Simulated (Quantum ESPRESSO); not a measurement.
# BaO (Fm-3m): phonons by level of theory, part 3 of 6

How much do the vibrations of BaO (Fm-3m) move from one level of theory to another?

Quantum ESPRESSO 7.5; DFT LDA, scalar-relativistic, plane waves, PseudoDojo norm-conserving pseudopotentials.

So far, mean static dielectric tensor (ions relaxed, fixed cell): step 6 (zone-centre analysis) 73.6.

The database entry behind the starting cell differs from later determinations by our own check (about 0.7 % short), so it need not match the best structure at ambient conditions.

## 10. Linear response at Γ, PBE, PseudoDojo NC

Level of this step: DFT PBE, scalar-relativistic, plane waves, PseudoDojo norm-conserving pseudopotentials (Quantum ESPRESSO).

It starts from a fresh copy of the ground state of step 9.

ph.in

```
phonons
&inputph
   prefix = 'x'
   outdir = './tmp'
   fildyn = 'g.dyn'
   tr2_ph = 1.0d-18
   epsil = .true.
/
0.000000000000 0.000000000000 0.000000000000
```

Run with:

```console
> OMP_NUM_THREADS=1 mpirun -n 4 ph.x -nk 4 -in ph.in > ph.out
```

The log of the run:

```text
[banners, grids, parts of the stress and lines that vanish by symmetry left out]
[banner, memory and clock lines left out]
Program PHONON v.7.5

[...]
Exchange-correlation= PBE
                           (   1   4   3   4   0   0   0)
[...]
kinetic-energy cut-off    =      84.0000  Ry
     charge density cut-off    =     336.0000  Ry
     convergence threshold     =      1.0E-18
[...]
Exchange-correlation= PBE
                           (   1   4   3   4   0   0   0)
[...]
q = (   0.0000000   0.0000000   0.0000000 )
     49 Sym.Ops. (with q -> -q+G )
     G cutoff =  950.0245  (  30731 G-vectors)     FFT grid: ( 45, 45, 45)
     number of k points=    72
[...]
Mode symmetry, O_h (m-3m)  point group:
[...]
Dielectric constant
[...]
End of electric fields calculation
          Dielectric constant in cartesian axis
          (       4.214440898       0.000000000       0.000000000 )
[...]
Ey  (       -0.00000        2.73021        0.00000 )
      Ez  (        0.00000        0.00000        2.73021 )
           atom    2  O     Mean Z*:       -2.73040
      Ex  (       -2.73040       -0.00000       -0.00000 )
      Ey  (       -0.00000       -2.73040        0.00000 )
      Ez  (       -0.00000        0.00000       -2.73040 )
          Effective charges Sum: Mean:       -0.00019
[...]
Effective charges (d Force / dE) in cartesian axis with asr applied:
           atom    1  Ba    Mean Z*:        2.73030
[...]
atom    2  O     Mean Z*:       -2.73030
[...]
q = (    0.000000000   0.000000000   0.000000000 )
[...]
freq (    1) =      -0.121355 [THz] =      -4.047982 [cm-1]
     freq (    2) =      -0.121355 [THz] =      -4.047982 [cm-1]
     freq (    3) =      -0.121355 [THz] =      -4.047982 [cm-1]
     freq (    4) =       2.435793 [THz] =      81.249321 [cm-1]
     freq (    5) =       2.435793 [THz] =      81.249321 [cm-1]
     freq (    6) =       2.435793 [THz] =      81.249321 [cm-1]
[...]
Mode symmetry, O_h (m-3m)  point group:
     freq (   1-   3) =         -4.0  [cm-1]   --> T_1u G_15  G_4- I
     freq (   4-   6) =         81.2  [cm-1]   --> T_1u G_15  G_4- I
```

The job ended after 5.7 min (4 MPI ranks of Arm Neoverse V1, shared host; 23 min of CPU time).

Numbers from this step:

```yaml
miss_of_the_charge_sum_rule: 1.90e-4 e
largest_acoustic_frequency_at_the_zone_centre_before_the_sum_rule: -4.05 cm⁻¹
highest_optical_zone_centre_mode_no_lo_to_term: 81.25 cm⁻¹
lowest_optical_zone_centre_mode: 81.25 cm⁻¹
mean_high_frequency_dielectric_constant: 4.214
largest_born_charge_in_size_third_of_the_trace: 2.730 e
```

Born charge (rows field, columns displacement), before the sum rule (e), principal values of the symmetric part by kind of site:

```csv
atom,atoms with these values,low,middle,high,mean
Ba1,1,2.73,2.73,2.73,2.73
O2,1,-2.73,-2.73,-2.73,-2.73
```

In full for O2:

```
-2.73  0.00  0.00
 0.00 -2.73  0.00
 0.00  0.00 -2.73
```

The acoustic modes at Γ come out as far as 4.0 cm⁻¹ from zero, where they should vanish, a small numerical error; the Born charges miss their sum rule by 1.9e-4 e, which is good.

## 11. Modes with the sum rule, PBE, PseudoDojo NC

dynmat.in

```
&input
   fildyn = 'g.dyn'
   asr = 'simple'
   fileig = 'dynmat.eig'
   lperm = .true.
/
```

Run with:

```console
> dynmat.x -in dynmat.in > dynmat.out
```

The log of the run:

```text
[banners, grids, parts of the stress and lines that vanish by symmetry left out]
[banner, memory and clock lines left out]
Program DYNMAT v.7.5

     Reading Dynamical Matrix from file g.dyn
     ...Force constants read
     ...epsilon and Z* read
     A direction for q was not specified:TO-LO splitting will be absent

     Polarizability (A^3 units)
     multiply by 0.482747 for Clausius-Mossotti correction
        11.175627    0.000000    0.000000
         0.000000   11.175627    0.000000
[...]
IR activities are in (D/A)^2/amu units

# mode   [cm-1]    [THz]      IR
    1     -0.00   -0.0000    0.0000
    2      0.00    0.0000    0.0000
    3      0.00    0.0000    0.0000
    4     82.06    2.4601   12.0021
    5     82.06    2.4601   12.0021
    6     82.06    2.4601   12.0021

Electronic dielectric permittivity tensor (relative, adimensional)
[...]
... with zone-center polar mode contributions
[...]
-0.000000   91.224672    0.000000
        -0.000000    0.000000   91.224672
```

Run time: 0.46 s. Hardware: 1 thread.

Read from the output:

* highest optical zone-centre mode (no LO-TO term): 82.06 cm⁻¹
* lowest optical zone-centre mode: 82.06 cm⁻¹
* mean static dielectric constant: 91.22

Unit eigenvectors of the mass-weighted matrix after the sum rule; no LO-TO term. Modes at Γ, with each element's share of the kinetic energy:

| mode | frequency (cm⁻¹) | symmetry | Ba % | O % |
| --- | --- | --- | --- | --- |
| 1 | 0.0 | acoustic | 90 | 10 |
| 2 | 0.0 | acoustic | 90 | 10 |
| 3 | 0.0 | acoustic | 90 | 10 |
| 4 | 82.1 | T1u | 10 | 90 |
| 5 | 82.1 | T1u | 10 | 90 |
| 6 | 82.1 | T1u | 10 | 90 |

With PBE and PseudoDojo NC the highest optical mode lies at 82 cm⁻¹, -16.1 % from the first level, in a cell 7.8 % larger.

## 12. A frozen mode, PBE, PseudoDojo NC

The atoms are moved along one mode, by 0.015 Å at most in any Cartesian component, and the restoring forces give its frequency without the response code: a check of the response kernel of this functional.

frozen.in

```
&control
   calculation = 'scf'
   prefix = 'x'
   outdir = './tmp'
   pseudo_dir = './pseudo'
   tprnfor = .true.
/
&system
   ibrav = 2
   celldm(1) = 10.56519804
   nat = 2
   ntyp = 2
   ecutwfc = 84.0
   occupations = 'fixed'
   nbnd = 10
/
&electrons
   conv_thr = 1.0d-11
   mixing_beta = 0.7
   electron_maxstep = 100
/
ATOMIC_SPECIES
 Ba    137.3270  Ba.upf
 O      15.9990  O.upf
ATOMIC_POSITIONS crystal
 Ba     0.000312542  -0.000312542   0.000312542
 O      0.497317051   0.502682949   0.497317051
K_POINTS automatic
 12 12 12 0 0 0
```

Run with:

```console
> OMP_NUM_THREADS=1 mpirun -n 4 pw.x -nk 4 -in frozen.in > frozen.out
```

The log of the run:

```text
[banner, memory and clock lines left out]
Program PWSCF v.7.5

     G-vector sticks info

     bravais-lattice index     =            2
     lattice parameter (alat)  =      10.5652  a.u.
     unit-cell volume          =     294.8309 (a.u.)^3
     number of atoms/cell      =            2
     number of atomic types    =            2
     number of electrons       =        16.00
     number of Kohn-Sham states=           10
     kinetic-energy cutoff     =      84.0000  Ry
     charge density cutoff     =     336.0000  Ry
     scf convergence threshold =      1.0E-11
     mixing beta               =       0.7000
     number of iterations used =            8  plain     mixing
     Exchange-correlation= PBE
                           (   1   4   3   4   0   0   0)

     celldm(1)=  10.565198  celldm(2)=   0.000000  celldm(3)=   0.000000
     celldm(4)=   0.000000  celldm(5)=   0.000000  celldm(6)=   0.000000

     crystal axes: (cart. coord. in units of alat)
               a(1) = (  -0.500000   0.000000   0.500000 )
               a(2) = (   0.000000   0.500000   0.500000 )
               a(3) = (  -0.500000   0.500000   0.000000 )

     reciprocal axes: (cart. coord. in units 2 pi/alat)
               b(1) = ( -1.000000 -1.000000  1.000000 )
               b(2) = (  1.000000  1.000000  1.000000 )
               b(3) = ( -1.000000  1.000000 -1.000000 )

     PseudoPot. # 1 for Ba read from file:
     ./pseudo/Ba.upf
     Pseudo is Norm-conserving + core correction, Zval = 10.0
     Using radial grid of 1958 points,  6 beta functions with:
                l(1) =   0
                l(2) =   0
                l(3) =   1
                l(4) =   1
                l(5) =   2
                l(6) =   2

     PseudoPot. # 2 for O  read from file:
     ./pseudo/O.upf
     Pseudo is Norm-conserving + core correction, Zval =  6.0
     Using radial grid of  936 points,  5 beta functions with:
                l(1) =   0
                l(2) =   0
                l(3) =   1
                l(4) =   1
                l(5) =   2

     atomic species   valence    mass     pseudopotential
     Ba               10.00   137.32700     Ba( 1.00)
     O                 6.00    15.99900     O ( 1.00)

      8 Sym. Ops. (no inversion) found

   Cartesian axes

     site n.     atom                  positions (alat units)
         1        Ba     tau(   1) = (  -0.0003125   0.0000000   0.0000000  )
         2        O      tau(   2) = (  -0.4973171   0.5000000   0.5000000  )

     number of k points=   163

     Number of k-points >= 100: set verbosity='high' to print them.

     Dense  grid:    30731 G-vectors     FFT dimensions: (  45,  45,  45)

     Initial potential from superposition of free atoms

     starting charge      15.9834, renormalised to      16.0000
     Starting wfcs are    9 randomized atomic wfcs +    1 random wfcs

     per-process dynamical memory:    47.3 Mb

     Self-consistent Calculation

     iteration #  1     ecut=    84.00 Ry     beta= 0.70
     Davidson diagonalization with overlap
     ethr =  1.00E-02,  avg # of iterations =  5.8

     total energy              =     -89.06089486 Ry
     estimated scf accuracy    <       0.74531650 Ry

     iteration #  2     ecut=    84.00 Ry     beta= 0.70
     Davidson diagonalization with overlap
     ethr =  4.66E-03,  avg # of iterations =  4.1

     total energy              =     -88.76630020 Ry
     estimated scf accuracy    <       3.87649862 Ry

     iteration #  3     ecut=    84.00 Ry     beta= 0.70
     Davidson diagonalization with overlap
     ethr =  4.66E-03,  avg # of iterations =  3.1

     total energy              =     -89.46755230 Ry
     estimated scf accuracy    <       0.03832656 Ry

     iteration #  4     ecut=    84.00 Ry     beta= 0.70
     Davidson diagonalization with overlap
     ethr =  2.40E-04,  avg # of iterations =  2.4

     total energy              =     -89.44728080 Ry
     estimated scf accuracy    <       0.04399013 Ry

     iteration #  5     ecut=    84.00 Ry     beta= 0.70
     Davidson diagonalization with overlap
     ethr =  2.40E-04,  avg # of iterations =  2.8

     total energy              =     -89.46447570 Ry
     estimated scf accuracy    <       0.01865624 Ry

     iteration #  6     ecut=    84.00 Ry     beta= 0.70
     Davidson diagonalization with overlap
     ethr =  1.17E-04,  avg # of iterations =  1.1

     total energy              =     -89.45940055 Ry
     estimated scf accuracy    <       0.01949919 Ry

     iteration #  7     ecut=    84.00 Ry     beta= 0.70
     Davidson diagonalization with overlap
     ethr =  1.17E-04,  avg # of iterations =  1.8

     total energy              =     -89.46049444 Ry
     estimated scf accuracy    <       0.00213818 Ry

     iteration #  8     ecut=    84.00 Ry     beta= 0.70
     Davidson diagonalization with overlap
     ethr =  1.34E-05,  avg # of iterations =  3.3

     total energy              =     -89.46063173 Ry
     estimated scf accuracy    <       0.00032397 Ry

     iteration #  9     ecut=    84.00 Ry     beta= 0.70
     Davidson diagonalization with overlap
     ethr =  2.02E-06,  avg # of iterations =  3.8

     total energy              =     -89.46070479 Ry
     estimated scf accuracy    <       0.00000152 Ry

     iteration # 10     ecut=    84.00 Ry     beta= 0.70
     Davidson diagonalization with overlap
     ethr =  9.50E-09,  avg # of iterations =  4.7

     total energy              =     -89.46069252 Ry
     estimated scf accuracy    <       0.00005430 Ry

     iteration # 11     ecut=    84.00 Ry     beta= 0.70
     Davidson diagonalization with overlap
     ethr =  9.50E-09,  avg # of iterations =  4.8

     total energy              =     -89.46070407 Ry
     estimated scf accuracy    <       0.00000204 Ry

     iteration # 12     ecut=    84.00 Ry     beta= 0.70
     Davidson diagonalization with overlap
     ethr =  9.50E-09,  avg # of iterations =  2.0

     total energy              =     -89.46070427 Ry
     estimated scf accuracy    <       0.00000007 Ry

     iteration # 13     ecut=    84.00 Ry     beta= 0.70
     Davidson diagonalization with overlap
     ethr =  4.67E-10,  avg # of iterations =  3.5

     total energy              =     -89.46070430 Ry
     estimated scf accuracy    <       0.00000003 Ry

     iteration # 14     ecut=    84.00 Ry     beta= 0.70
     Davidson diagonalization with overlap
     ethr =  1.88E-10,  avg # of iterations =  2.0

     total energy              =     -89.46070431 Ry
     estimated scf accuracy    <          2.4E-09 Ry

     iteration # 15     ecut=    84.00 Ry     beta= 0.70
     Davidson diagonalization with overlap
     ethr =  1.49E-11,  avg # of iterations =  3.2

     total energy              =     -89.46070431 Ry
     estimated scf accuracy    <          2.3E-10 Ry

     iteration # 16     ecut=    84.00 Ry     beta= 0.70
     Davidson diagonalization with overlap
     ethr =  1.45E-12,  avg # of iterations =  2.0

     total energy              =     -89.46070431 Ry
     estimated scf accuracy    <          1.7E-11 Ry

     iteration # 17     ecut=    84.00 Ry     beta= 0.70
     Davidson diagonalization with overlap
     ethr =  1.09E-13,  avg # of iterations =  2.4

     End of self-consistent calculation

     Number of k-points >= 100: set verbosity='high' to print the bands.

     highest occupied, lowest unoccupied level (ev):     8.2938   10.3940

!    total energy              =     -89.46070431 Ry
     estimated scf accuracy    <          3.2E-12 Ry

     The total energy is the sum of the following terms:
     one-electron contribution =     -10.99096158 Ry
     hartree contribution      =      14.74160589 Ry
     xc contribution           =     -21.81655188 Ry
     ewald contribution        =     -71.39479674 Ry

     convergence has been achieved in  17 iterations

     Forces acting on atoms (cartesian axes, Ry/au):

     atom    1 type  1   force =     0.00023122    0.00000000    0.00000000
     atom    2 type  2   force =    -0.00023122    0.00000000    0.00000000

     Total force =     0.000327     Total SCF correction =     0.000000

     XML data file, charge density, pseudopotentials, collected wavefunctions
```

The job ended after 50 s (4 MPI ranks; 3.3 min of CPU time).

This step gave:

```yaml
frequency_from_the_forces: 82.1 cm⁻¹
frequency_from_linear_response: 82.1 cm⁻¹
```

The forces give 82.1 cm⁻¹ against 82.1 cm⁻¹ from linear response after the sum rule and 81.2 cm⁻¹ before it.

## 13. Relaxing the cell and atoms, PBE+D3(BJ), GBRV ultrasoft

The potential files change with the level, under the same file names as before.

This step: DFT PBE+D3(BJ), scalar-relativistic, plane waves, GBRV ultrasoft pseudopotentials (Quantum ESPRESSO 7.5).

relax.in

```
&control
   calculation = 'vc-relax'
   prefix = 'x'
   outdir = './tmp'
   pseudo_dir = './pseudo'
   tprnfor = .true.
   tstress = .true.
   forc_conv_thr = 2.0d-05
   etot_conv_thr = 1.0d-07
   nstep = 40
/
&system
   ibrav = 2
   celldm(1) = 10.30297571
   nat = 2
   ntyp = 2
   ecutwfc = 54
   ecutrho = 324.0
   occupations = 'fixed'
   nbnd = 10
   vdw_corr = 'grimme-d3'
   dftd3_version = 4
   dftd3_threebody = .false.
/
&electrons
   conv_thr = 1.0d-11
   mixing_beta = 0.7
   electron_maxstep = 100
/
&ions
/
&cell
   press_conv_thr = 0.2
/
ATOMIC_SPECIES
 Ba    137.3270  Ba.upf
 O      15.9990  O.upf
ATOMIC_POSITIONS crystal
 Ba     0.000000000   0.000000000   0.000000000
 O      0.500000000   0.500000000   0.500000000
K_POINTS automatic
 10 10 10 0 0 0
```

Run with:

```console
> OMP_NUM_THREADS=1 mpirun -n 4 pw.x -nk 4 -in relax.in > relax.out
```

The log of the run:

```text
[banners, grids, parts of the stress and lines that vanish by symmetry left out]
[banner, memory and clock lines left out]
Program PWSCF v.7.5

[...]
kinetic-energy cutoff     =      54.0000  Ry
     charge density cutoff     =     324.0000  Ry
     scf convergence threshold =      1.0E-11
[...]
energy convergence thresh.=      1.0E-07
     force convergence thresh. =      2.0E-05
     press convergence thresh. =      2.0E-01
     Exchange-correlation= SLA  PW   PBE  PBE
                           (   1   4   3   4   0   0   0)
[...]
48 Sym. Ops., with inversion, found
[...]
number of k points=    47
[...]
End of self-consistent calculation
[...]
highest occupied, lowest unoccupied level (ev):     9.3608   11.2322
!    total energy              =    -102.83150547 Ry
[...]
convergence has been achieved in  16 iterations
[...]
charge density cutoff     =     324.0000  Ry
     scf convergence threshold =      1.0E-13
[...]
press convergence thresh. =      2.0E-01
     Exchange-correlation= SLA  PW   PBE  PBE
                           (   1   4   3   4   0   0   0)
[...]
48 Sym. Ops., with inversion, found
[...]
number of k points=    47
[...]
c_bands:  1 eigenvalues not converged
[...]
End of self-consistent calculation
[...]
highest occupied, lowest unoccupied level (ev):     8.6124   10.6715
!    total energy              =    -102.83370829 Ry
[...]
convergence has been achieved in  18 iterations
[...]
atom    1 type  1   force =     0.00000000   -0.00000000    0.00000000
     atom    2 type  2   force =    -0.00000000    0.00000000   -0.00000000
     Total force =     0.000000     Total SCF correction =     0.000000
[...]
total   stress  (Ry/bohr**3)                   (kbar)     P=        0.07
[...]
XML data file, charge density, pseudopotentials, collected wavefunctions
```

It took 45 s on 4 MPI ranks.

The steps of the relaxation:

| step | energy less that of the first step (eV) | largest force (eV/Å) | pressure (GPa) | volume (Å³) |
| --- | --- | --- | --- | --- |
| 1 | 0.0000 | 0.0000 | 4.38 | 40.52 |
| 2 | -0.0192 | 0.0000 | 2.40 | 41.43 |
| 3 | -0.0281 | 0.0000 | 0.45 | 42.45 |
| 4 | -0.0284 | 0.0000 | 0.02 | 42.69 |
| 5 | -0.0284 | 0.0000 | 0.00 | 42.70 |
| 6 | -0.0300 | 0.0000 | 0.01 | 42.70 |

```csv
"conventional cell, symmetrised",before,after,change
a (Å),5.452,5.548,+1.8 %
b (Å),5.452,5.548,+1.8 %
c (Å),5.452,5.548,+1.8 %
volume (Å³/atom),20.26,21.35,+5.4 %
```

Final coordinates:

```cif
data_structure
_symmetry_space_group_name_H-M 'P 1'
_symmetry_Int_Tables_number 1
_cell_length_a 3.9233
_cell_length_b 3.9233
_cell_length_c 3.9233
_cell_angle_alpha 60.000
_cell_angle_beta 60.000
_cell_angle_gamma 60.000
_cell_volume 42.70
loop_
_atom_site_label
_atom_site_type_symbol
_atom_site_fract_x
_atom_site_fract_y
_atom_site_fract_z
_atom_site_occupancy
Ba1 Ba 0.00000 0.00000 0.00000 1
O2 O 0.50000 0.50000 0.50000 1
```

This step gave:

* volume per atom: 21.35 Å³
* pressure: 0.007000 GPa
* gap on the k-mesh: 2.059 eV

The volume changes by +5.4 % from the cell with which this run began.

## 14. Ground state, PBE+D3(BJ), GBRV ultrasoft

scf.in

```
&control
   calculation = 'scf'
   prefix = 'x'
   outdir = './tmp'
   pseudo_dir = './pseudo'
   tprnfor = .true.
   tstress = .true.
/
&system
   ibrav = 2
   celldm(1) = 10.48501839
   nat = 2
   ntyp = 2
   ecutwfc = 45.0
   ecutrho = 270.0
   occupations = 'fixed'
   nbnd = 10
   vdw_corr = 'grimme-d3'
   dftd3_version = 4
   dftd3_threebody = .false.
/
&electrons
   conv_thr = 1.0d-12
   mixing_beta = 0.7
   electron_maxstep = 100
/
ATOMIC_SPECIES
 Ba    137.3270  Ba.upf
 O      15.9990  O.upf
ATOMIC_POSITIONS crystal
 Ba     0.000000000   0.000000000   0.000000000
 O      0.500000000   0.500000000   0.500000000
K_POINTS automatic
 12 12 12 0 0 0
```

Run with:

```console
> OMP_NUM_THREADS=1 mpirun -n 4 pw.x -nk 4 -in scf.in > scf.out
```

The log of the run:

```text
[banners, grids, parts of the stress and lines that vanish by symmetry left out]
[banner, memory and clock lines left out]
Program PWSCF v.7.5

[...]
kinetic-energy cutoff     =      45.0000  Ry
     charge density cutoff     =     270.0000  Ry
     scf convergence threshold =      1.0E-12
[...]
Exchange-correlation= SLA  PW   PBE  PBE
                           (   1   4   3   4   0   0   0)
[...]
48 Sym. Ops., with inversion, found
[...]
number of k points=    72
[...]
End of self-consistent calculation
[...]
highest occupied, lowest unoccupied level (ev):     8.6127   10.6718
!    total energy              =    -102.83318943 Ry
[...]
convergence has been achieved in  19 iterations
[...]
atom    1 type  1   force =     0.00000000    0.00000000    0.00000000
     atom    2 type  2   force =     0.00000000    0.00000000    0.00000000
     Total force =     0.000000     Total SCF correction =     0.000000
[...]
total   stress  (Ry/bohr**3)                   (kbar)     P=        0.53
[...]
XML data file, charge density, pseudopotentials, collected wavefunctions
```

Run time: 9.5 s. Hardware: 4 MPI ranks.

This step gave:

```
pressure : 0.05300 GPa
```

[end of part 3 of 6]

[Host names and launcher messages were left out of these logs when they were recorded.]

[Logs are printed without paths, hosts, clocks, repeated set-up lines and the standing remarks that a program may print on its own settings, such as how far it seeks lower states.]

[Hosts, paths, dates, database ids (printed as entryN), source tags and the programs' standing remarks are cut or masked in the printed files.]
